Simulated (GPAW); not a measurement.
**BaS (Fm-3m): how ε∞ follows the gap**

The empty bands of BaS (Fm-3m) are shifted up rigidly by Δ, and ε∞ is computed for each shift.

It takes space group Fm-3m (No. 225, cubic). Conventional cell: a = 6.388 Å, b = 6.388 Å, c = 6.388 Å, α = 90.00°, β = 90.00°, γ = 90.00°. Around Ba on site a lie 6 S at 3.19 Å. S on site b is surrounded by 6 Ba at 3.19 Å.

Method: GPAW 26.7.0, PBE, RPA, k-mesh 9×9×9, local fields up to 50 eV, Lorentzian half width 0.15 eV.

Launch of the response step: `OMP_NUM_THREADS=1 python df.py`. The series took 2.9 min in all, its band step included, on 1 thread of Arm Neoverse V1, with other jobs on the host.

```
Δ (eV)     ε∞
  0.00  4.501
  0.40  4.290
  0.80  4.108
  1.20      ?
  1.60  3.808
  2.00  3.682
```

With one effective transition at E₀ and fixed dipole strength, ε∞ − 1 = A/(E₀ + Δ), so 1/(ε∞ − 1) is linear in Δ.

Working, on the rows shown:

| x = Δ (eV) | y = 1/(ε∞ − 1) |
| --- | --- |
| 0 | 0.285633 |
| 0.4 | 0.303951 |
| 0.8 | 0.32175 |
| 1.6 | 0.356125 |
| 2 | 0.372856 |

Means: x̄ = 0.96, ȳ = 0.32806. Σ(x − x̄)(y − ȳ) = 0.1198, Σ(x − x̄)² = 2.752. Slope = 0.1198 / 2.752 = 0.04353; intercept = ȳ − slope · x̄ = 0.28628. Turned back into ε∞, the line misses the rows shown by at most 0.0079.

Task: Fill in the last column of the withheld row.

Result: At x = 1.2 the line gives y = 0.33851, that is 3.954. The run gave 3.949, so the interpolation is off by 0.0051, 0.6 % of the range in the table.

Refitted with all rows, the slope is 0.04357 and the intercept 0.28633. These give E₀ = intercept/slope = 6.6 eV, far above the least direct gap of 2.30 eV: most of the screening comes from transitions well over the edge. Over the first step ε∞ falls by 12 % per eV. Excitons are left out; PBE gaps are as a rule too small. The values come from a sum over the points of one k-mesh and carry its error, which grows as the direct gap shrinks. Spin-orbit coupling is left out.

[Logs are printed without paths, hosts, clocks, repeated set-up lines and the standing remarks that a program may print on its own settings, such as how far it seeks lower states.]
